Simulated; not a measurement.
**MoS2 (P-6m2): how G0W0 depends on its starting point**

How much of the starting functional survives in the G0W0 gap of MoS2 (P-6m2)?

Program: an electronic-structure code. Level of theory: G0W0 on several functionals, plane waves, PAW. Results are calculated unless marked as measured.

## 1. Starting point

Symmetry: P-6m2, No. 187, hexagonal system. The conventional cell has a = 3.184 Å, b = 3.184 Å, c = 28.387 Å, α = 90.00°, β = 90.00°, γ = 120.00°. Nearest to Mo lie 6 S at 2.41 Å. Nearest to S lie 3 Mo at 2.41 Å. S has 3 Mo at 2.41 Å nearest. Farther neighbours and most contacts between anions are not listed.

The cell and positions are those that the Materials Project relaxed with its own functionals (PBE, PBE+U or r2SCAN), kept fixed. This is not the form that MoS2 usually takes at ambient conditions.

## 2. G0W0 on LDA

G0W0 replaces the xc potential by the self-energy, built once from these orbitals. Only a window of levels is corrected, while the sums run over the empty bands that the input names. This step takes PAW set soft_1 files.

This step: G0W0 on LDA, plane waves, PAW; PAW set soft_1.

Contents of input.yaml:

```yaml
crystal:
  lattice:
    - [3.1840155185, 0.0, 0.0]
    - [-1.5920077592, 2.757438325, 0.0]
    - [0.0, 0.0, 28.3873198]
  atoms:
    - { symbol: Mo, position: [0.66666667, 0.33333333, 0.0] }
    - { symbol: Mo, position: [0.33333333, 0.66666667, 0.77183523] }
    - { symbol: Mo, position: [0.33333333, 0.66666667, 0.22816477] }
    - { symbol: S, position: [0.33333333, 0.66666667, 0.05466588] }
    - { symbol: S, position: [0.66666667, 0.33333333, 0.82650691] }
    - { symbol: S, position: [0.66666667, 0.33333333, 0.28281249] }
    - { symbol: S, position: [0.33333333, 0.66666667, 0.94533412] }
    - { symbol: S, position: [0.66666667, 0.33333333, 0.71718751] }
    - { symbol: S, position: [0.66666667, 0.33333333, 0.17349309] }
kpoints:
  mp_grid: { grid: [6, 6, 1] }
hamiltonian:
  xc: lda
  pseudopotentials: { kind: paw, paw: { folder: soft_1 }, xc_functional: pbe }
scf:
  occupations: { method: fixed }
gw:
  n_empty_bands: 483
  ecut_chi: 90
  qp_bands: [v3, c3]
  qp_kpoints: band_edges
  screening: { model: contour_deformation }
```

The run is started by

```console
$ dft run input.yaml --threads 3 --pin off --max-ram 92160MiB --backend cuda --events-out ev --progress --plain --runs-dir out --devices 1 --max-vram 13GiB
```

Numbers of over 12 decimals in the logs are rounded to 6 here.

Output:

```text
GPUs: using 1 of 1 available (devices: 1).
Engine: dft, x86_64-unknown-linux-gnu
Pseudopotentials: kind: paw
Pseudopotential: Mo, paw, valence charge 14, recommended cutoff 420 eV (normal), soft_1/Mo.paw
Pseudopotential: S, paw, valence charge 6, recommended cutoff 420 eV (normal), soft_1/S.paw
Functional definition: SPW92
  exchange = slater_x
  correlation = pw_c
device memory: the entry about to start is reckoned to put 4.0 GiB on a device that reports 41.5 GiB free (of which the cap on the GPU budget leaves the run 13.0 GiB)
GPU FFT provider: cuFFT
GPU libraries: cuBLAS 13.8.2, cuFFT 12.4.0, cuSOLVER 12.3.4
Crystal: 9 atoms, lattice volume = 249.233 Å³
Basis set: ecut = 420 eV, 4895 PW (Γ)
Bands: 48, of which v1, the nominal top of the filled ones, is band 39 counted from 1 (38 counted from 0)
Symmetry: 12 space group operations
Space group: P-6m2 (ITA 187), of the structure as read, at distance tolerance 6.3e-5 Å
k-points: 7 of 36 (time reversal used)
Non-local potential: Mo, projectors of the file, l = 0: 3, l = 1: 2, l = 2: 2, l = 3: 1
Non-local potential: S, projectors of the file, l = 0: 2, l = 1: 2, l = 2: 1
PAW form: soft (Blöchl's): semilocal exchange-correlation on the pseudo side does not see the compensation charge
PAW frozen core: Mo, regenerated for the run's functional, and the local potential with it (the file was generated under x = pbe(κ = 0.804, μ = 0.219515), c = pbe(β = 0.066725))
PAW frozen core: S, regenerated for the run's functional, and the local potential with it (the file was generated under x = pbe(κ = 0.804, μ = 0.219515), c = pbe(β = 0.066725))
PAW one-centre angular grid: Mo, 590 points (default); XC on 64 Gauss nodes
PAW one-centre angular grid: S, 110 points (default); XC on 64 Gauss nodes
Initial density: superposition of atomic densities (neutral atoms: chi_scale 0, normalization atom)
Initial wavefunctions: pseudopotential atomic-orbital guess
GPU buffer pool allocated for 110592 grid points (all kernels)
GPU transforms: local potential and band sums: pruned to the plane-wave sphere, on 24×24×192
Functional: x = slater, c = lda
SCF iter   1: F=—  HF=-19759.002567 eV  |F-HF|=—  |Δ(HF+E_count)|=         —  Δρ=7.09e-2  dr2=1.90e1  ethr=3.10e-3  ⟨swp⟩=5.6  Hψ=1526  notcnv=0  defer=27
preconditioner: auto → Resta (q_TF=auto, 2.248 Å⁻¹)  ε∞=5.1  [insulator: Δε(μ)=1.176 eV  Ē_g=8.563 eV  n_scr=20 (ndim 8)  ℏωp=17.3 eV  f_vac=0.320  ε∞_Penn≈5.1  vacuum switching on, ρ_ref=5.3e-3 e/Å³]
SCF iter   2: F=—  HF=-19755.303012 eV  |F-HF|=—  |Δ(HF+E_count)|=    3.70e0  Δρ=2.88e-2  dr2=5.42e0  ethr=3.10e-3  ⟨swp⟩=3.9  Hψ=841  notcnv=0  defer=36
SCF iter   3: F=—  HF=-19754.611248 eV  |F-HF|=—  |Δ(HF+E_count)|=   6.92e-1  Δρ=1.49e-2  dr2=5.39e-1  ethr=3.10e-3  ⟨swp⟩=3.0  Hψ=558  notcnv=0  defer=35
SCF iter   4: F=—  HF=-19754.449596 eV  |F-HF|=—  |Δ(HF+E_count)|=   1.62e-1  Δρ=2.99e-3  dr2=5.14e-2  ethr=6.91e-4  ⟨swp⟩=2.9  Hψ=579  notcnv=0  defer=38
SCF iter   5: F=—  HF=-19754.443431 eV  |F-HF|=—  |Δ(HF+E_count)|=   6.16e-3  Δρ=9.57e-4  dr2=4.25e-3  ethr=6.59e-5  ⟨swp⟩=2.7  Hψ=543  notcnv=0  defer=46
SCF iter   6: F=—  HF=-19754.443227 eV  |F-HF|=—  |Δ(HF+E_count)|=   2.03e-4  Δρ=3.87e-4  dr2=1.52e-3  ethr=5.45e-6  ⟨swp⟩=2.1  Hψ=479  notcnv=0  defer=48
SCF iter   7: F=—  HF=-19754.443124 eV  |F-HF|=—  |Δ(HF+E_count)|=   1.04e-4  Δρ=2.02e-4  dr2=2.60e-4  ethr=1.95e-6  ⟨swp⟩=2.0  Hψ=449  notcnv=0  defer=47
SCF iter   8: F=—  HF=-19754.443122 eV  |F-HF|=—  |Δ(HF+E_count)|=   1.04e-6  Δρ=9.02e-5  dr2=4.73e-5  ethr=3.34e-7  ⟨swp⟩=2.3  Hψ=462  notcnv=0  defer=41
SCF iter   9: F=—  HF=-19754.443120 eV  |F-HF|=—  |Δ(HF+E_count)|=   2.15e-6  Δρ=4.37e-5  dr2=1.50e-5  ethr=6.07e-8  ⟨swp⟩=2.0  Hψ=441  notcnv=0  defer=34
SCF iter  10: F=—  HF=-19754.443119 eV  |F-HF|=—  |Δ(HF+E_count)|=   1.32e-6  Δρ=1.00e-5  dr2=6.26e-7  ethr=1.92e-8  ⟨swp⟩=2.0  Hψ=452  notcnv=0  defer=34
SCF iter  11: F=-19754.443119 eV  HF=-19754.443119 eV  |F-HF|=2.38e-8  |Δ(HF+E_count)|=   7.25e-8  Δρ=3.85e-6  dr2=6.93e-8  ethr=1.28e-10  ⟨swp⟩=12.7  Hψ=1416  notcnv=0
SCF 1 converged in 11 iterations: F = -19754.443119 eV  dr2 = 6.93e-8
  greatest PAW one-centre occupation: 0.998 electrons in one spin orbital (limit 2), on the Mo atom at site 1 (counted from 0), in its partial waves of l = 0
device memory: the entry about to start is reckoned to put 5.1 GiB on a device that reports 39.7 GiB free (of which the cap on the GPU budget leaves the run 13.0 GiB)
NSCF: frozen V_eff on 7 k-points
the band table was solved once the SCF had ended and its energy, with any forces and stress, was formed, with the checks that follow a solve (1432 applications of the Hamiltonian). They found nothing against the state; the energy, forces and stress were not computed again (output.eigenvalues in the input reference)
device memory: the entry about to start is reckoned to put 7.5 GiB on a device that reports 39.8 GiB free (of which the cap on the GPU budget leaves the run 13.0 GiB)
NSCF: frozen V_eff on 7 k-points
G₀W₀ screening: q 1/7
[... further progress lines ...]
SCF converged after 11 iterations
Free energy (F): -19754.443119 eV
Harris-Foulkes:  -19754.443119 eV  (|F-HF|=2.38e-8)
Internal energy: -19754.443119 eV  (E = F + TS)
E sigma→0 (E₀):  -19754.443119 eV
Fermi energy:    4.711845 eV
--- Per-component energies (eV) ---
  E_band       = -931.312185
  E_kinetic    = 1902.975507
  E_local      = -40637.512214  (includes V_loc(G=0)·N_el)
  E_nonlocal   = 672.251180
  E_hartree    = 19418.186966
  E_xc         = -1054.851902
  E_vxc        = -1155.777091  (∫ρ·V_xc dr)
  E_paw        = -12760.060542  (= ΣΔE_a)
  E_vpaw       = -549.615462  (= ΣTr[D̂ρ^β])
  E_aug_tail   = 0.000116  (compensation charges beyond the density's cutoff)
  E_ewald      = 12702.230137
  E_core_change = 2.337633  (= ΣΔE_core)
  E_smearing   = -0.000000  (= −TS)
  E_closure    = 0.000000  (closes the sum)
  Σ components = -19754.443119   (vs F -19754.443119, Δ=0.00e0)
--- Band table (eV; the first three rows and the last of 7) ---
  k-point 0: bands = [... 35 lower, 3.0798, 4.0347, 4.4295, 4.7118, 6.9957, 6.9957, 7.0019, 7.0019, ... 5 higher]
  k-point 1: bands = [... 35 lower, 3.4693, 3.8754, 4.0493, 4.1386, 6.4280, 6.5597, 6.7128, 6.7522, ... 5 higher]
  k-point 2: bands = [... 35 lower, 2.8691, 3.2128, 3.2815, 3.3278, 6.3891, 6.4238, 6.4545, 6.4832, ... 5 higher]
  k-point 6: bands = [... 35 lower, 2.1923, 4.1635, 4.1994, 4.2337, 5.8583, 5.8592, 5.8594, 7.0272, ... 5 higher]
--- G₀W₀: contour deformation, 7 samples at zero and on the imaginary axis and 1 off it, 36 q-points, 483 empty bands' worth ---
  eigenvalues of the whole cell's RPA ε∞ on this k-mesh (on a slab, of 1 + 4πα/V) = 2.1754, 10.5992, 10.5992; static W/v taken at q = 0 is 0.200935
  gw.qp_kpoints: band_edges: 6 of 7 stored k-points solved, in 1 pass; an edge of the gap read off the rows below is read off those points alone
    valence top: of the k-points left out ik 2 came nearest to being solved in a further pass, in band 39 (counted from 1, as in the quasiparticle table): it holds the edge there only if its correction is more favourable than any solved in that band by at least 1.283 eV; those differ by 0.253 eV
    conduction bottom: of the k-points left out ik 2 came nearest to being solved in a further pass, in band 40 (counted from 1, as in the quasiparticle table): it holds the edge there only if its correction is more favourable than any solved in that band by at least 0.421 eV; those differ by 0.250 eV
    ik  band        ε_KS         Σx   Σc(E_QP)       V_xc       Z   E_QP_lin       E_QP  E_QP is
     0    37      4.0347   -18.3670     0.9787   -17.5575  0.7251     4.2032     4.2038  root
     0    38      4.4295   -18.9408     0.8809   -18.2287  0.7278     4.5978     4.5982  root
     0    39      4.7118   -19.4141     0.7114   -18.9214  0.7299     4.9299     4.9306  root
     0    40      6.9957   -13.6826    -4.2191   -18.6103  0.7308     7.7179     7.7043  root
     0    41      6.9957   -13.6826    -4.2191   -18.6103  0.7308     7.7179     7.7043  root
     0    42      7.0019   -13.6575    -4.2151   -18.5908  0.7275     7.7348     7.7201  root
     1    37      3.8754   -19.0193     1.1205   -18.0827  0.7229     4.0586     4.0593  root
     1    38      4.0493   -19.2535     1.1044   -18.3157  0.7248     4.2154     4.2159  root
     1    39      4.1386   -19.3793     1.0096   -18.5702  0.7273     4.3385     4.3391  root
     1    40      6.4280   -13.2240    -4.0147   -17.8784  0.7318     7.0780     7.0676  root
     1    41      6.5597   -13.3891    -4.0918   -18.1496  0.7286     7.2408     7.2284  root
     1    42      6.7128   -13.5910    -4.2207   -18.5279  0.7282     7.4443     7.4290  root
     3    37      3.5844   -17.8193     1.3466   -16.5034  0.7350     3.6151     3.6151  root
     3    38      3.6139   -17.9971     1.3130   -16.7223  0.7314     3.6521     3.6521  root
     3    39      3.6306   -18.1441     1.2904   -16.9209  0.7322     3.6978     3.6979  root
     3    40      6.4515   -16.5231    -4.6006   -22.0135  0.7149     7.3663     7.3414  root
     3    41      6.4612   -16.5196    -4.5996   -22.0145  0.7125     7.3829     7.3565  root
     3    42      6.4697   -16.5166    -4.6112   -22.0168  0.7141     7.3841     7.3588  root
     4    37      3.4482   -19.7025     1.3030   -18.6353  0.7196     3.6828     3.6839  root
     4    38      3.4512   -19.7152     1.2878   -18.6598  0.7170     3.6824     3.6836  root
     4    39      3.4533   -19.7086     1.2923   -18.6377  0.7164     3.6737     3.6748  root
     4    40      5.9512   -13.1672    -3.8549   -17.6792  0.7386     6.6177     6.6082  root
     4    41      6.1595   -13.5044    -3.9687   -18.1635  0.7325     6.8619     6.8499  root
     4    42      6.3694   -14.0076    -4.1293   -18.8509  0.7275     7.0979     7.0834  root
[...]
5    41      6.4368   -15.4792    -4.1884   -20.4409  0.7173     7.2286     7.2100  root
     5    42      6.5325   -15.9366    -4.2929   -21.0180  0.7147     7.3415     7.3210  root
     6    37      4.1635   -19.1900     0.5260   -18.9740  0.7296     4.4722     4.4736  root
     6    38      4.1994   -19.2943     0.5059   -19.0938  0.7273     4.5035     4.5049  root
     6    39      4.2337   -19.3998     0.5024   -19.2174  0.7292     4.5523     4.5537  root
     6    40      5.8583   -16.0322    -3.8566   -20.6765  0.7277     6.6605     6.6460  root
     6    41      5.8592   -16.0301    -3.8453   -20.6761  0.7236     6.6760     6.6598  root
     6    42      5.8594   -16.0292    -3.8452   -20.6750  0.7236     6.6761     6.6599  root
```

It took 41 s on 1 × NVIDIA H100 80GB HBM3 (shared by 6 runs) with 3 threads of AMD EPYC 7R13 (Zen 3), shared host; peak memory 1.7 GiB; 66 s of CPU time.

Numbers from this step:

| Quantity | Value |
| --- | --- |
| bands summed | 522 |
| RPA ε∞ on this mesh (eigenvalues) | 2.175, 10.60, 10.60 |
| plane waves in the screening matrix | 517 |
| q-points in the mesh | 36 |
| G0W0 gap on the mesh | 1.678 eV |
| k of the valence top | 0, 0, 0 |
| k of the conduction bottom | 0.1667, 0.1667, 0 |
| starting gap on the mesh | 1.146 eV |
| Z at the valence top | 0.7299 |
| Z at the conduction bottom | 0.7386 |
| least direct G0W0 gap on the computed points | 2.092 eV |

The gap on the mesh goes from 1.15 eV to 1.68 eV, a correction of +0.53 eV, though a band edge has moved to another state.

(Part 1 of 2 ends here.)

[Paths, hosts, dates, memory and timing lines, banners, echoed tables and standing remarks are left out of the program output.]

[Logs are printed without paths, hosts, clocks, repeated set-up lines and the standing remarks that a program may print on its own settings, such as how far it seeks lower states.]

[Runs of the session that timed out or met a known fault of the program may be left out.]

[Cells called generated may have been cut or substituted from an entry of the Crystallography Open Database or the Materials Project.]

[Hosts, paths, dates, database ids (printed as entryN), source tags and the programs' standing remarks are cut or masked in the printed files.]
